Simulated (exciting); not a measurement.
Consider TiZnO3, space group R-3.

```xyz
10
Lattice="2.5646 1.4807 4.6946 -2.5646 1.4807 4.6946 0.0000 -2.9613 4.6946" Properties=species:S:1:pos:R:3 pbc="T T T"
Zn    0.0000    0.0000    5.0797
Zn    0.0000    0.0000    9.0042
Ti    0.0000    0.0000    2.0506
Ti    0.0000    0.0000   12.0332
O     0.8712    1.6469    5.9327
O     0.9906   -1.5779    5.9327
O    -1.8618   -0.0690    5.9327
O    -0.9906    1.5779    8.1511
O    -0.8712   -1.6469    8.1511
O     1.8618    0.0690    8.1511
```

Absorber: atom 5, with 1 Ti at 1.89 Å, 1 Zn at 2.05 Å, 1 Ti at 2.11 Å and 1 Zn at 2.26 Å (4-fold, site symmetry 1). Method: exciting, all-electron LAPW+lo, LDA, exchange and screened direct term (singlet BSE), 3×3×3 shifted k points, 47 conduction bands, |G+q| up to 3 bohr⁻¹, full RPA screening with nempty = 78, Lorentzian half width 0.45 eV.

Q: Predict the O K near-edge structure at this level.

Bound core exciton? Yes on this mesh: the first bright state (over 5 % of the brightest) lies at -1.29 eV from the Kohn–Sham onset. Maxima (height): -1.2 eV (0.96), 1.6 eV (1.00), 3.2 eV (0.65), 5.9 eV (0.58), 7.4 eV (0.54), 8.8 eV (0.52) and 10.6 eV (0.54); 3 lower ones aren't listed.

Energy from the Kohn–Sham onset, core level to the lowest empty state found on the meshes used; Im ε in relative units:

```
E (eV)  Im ε
  -5.5  0.02
  -5.0  0.03
  -4.5  0.04
  -4.0  0.05
  -3.5  0.06
  -3.0  0.09
  -2.5  0.14
  -2.0  0.28
  -1.5  0.72
  -1.0  0.88
  -0.5  0.73
   0.0  0.60
   0.5  0.55
   1.0  0.77
   1.5  0.99
   2.0  0.85
   2.5  0.66
   3.0  0.63
   3.5  0.60
   4.0  0.43
   4.5  0.30
   5.0  0.33
   5.5  0.52
   6.0  0.57
   6.5  0.53
   7.0  0.53
   7.5  0.54
   8.0  0.47
   8.5  0.48
   9.0  0.51
   9.5  0.45
  10.0  0.46
  10.5  0.53
  11.0  0.51
  11.5  0.46
  12.0  0.45
  12.5  0.38
  13.0  0.28
  13.5  0.25
  14.0  0.22
  14.5  0.20
  15.0  0.18
  15.5  0.19
  16.0  0.18
  16.5  0.17
  17.0  0.22
  17.5  0.24
  18.0  0.20
  18.5  0.16
  19.0  0.14
  19.5  0.15
  20.0  0.17
  20.5  0.18
  21.0  0.19
  21.5  0.18
```

A mesh of 27 points doesn't converge binding energies, and fine structure above the first lines is partly noise of the mesh. The kernel cutoff is low for a compact core orbital, so the effect of exchange is a lower bound. The zero comes from the shifted mesh, which comes near the band minimum without meeting it. The Kohn–Sham onset, 503 eV, is no photon energy: the scale needs a rigid shift. No quasiparticle correction widens the gap or stretches the bands. Vibrations and energy-dependent lifetimes are left out. The structure is a Materials Project entry, computed there, and may be a hypothetical form.

Wall times in the study that this comes from, which may hold more runs than are used here (exciting, LDA, LAPW, TiZnO3, 10 atoms, k-mesh 3×3×3), all on 2 MPI ranks of Intel Xeon at 2.50GHz (Skylake/Cascade Lake), shared host:

| run | empty bands | runs | wall time |
| --- | --- | --- | --- |
| SCF | – | 2 | 6.3 to 8.1 min each |
| core-level BSE | 47 | 1 | 1.6 h |

Each time is that of one step. Some steps read the files of earlier runs, which need not all be listed here.

[Banner, clock and machine lines of the logs are left out without a mark of their own.]

[Logs are printed without paths, hosts, clocks, repeated set-up lines and the standing remarks that a program may print on its own settings, such as how far it seeks lower states.]

[Hosts, paths, dates, database ids (printed as entryN), source tags and the programs' standing remarks are cut or masked in the printed files.]
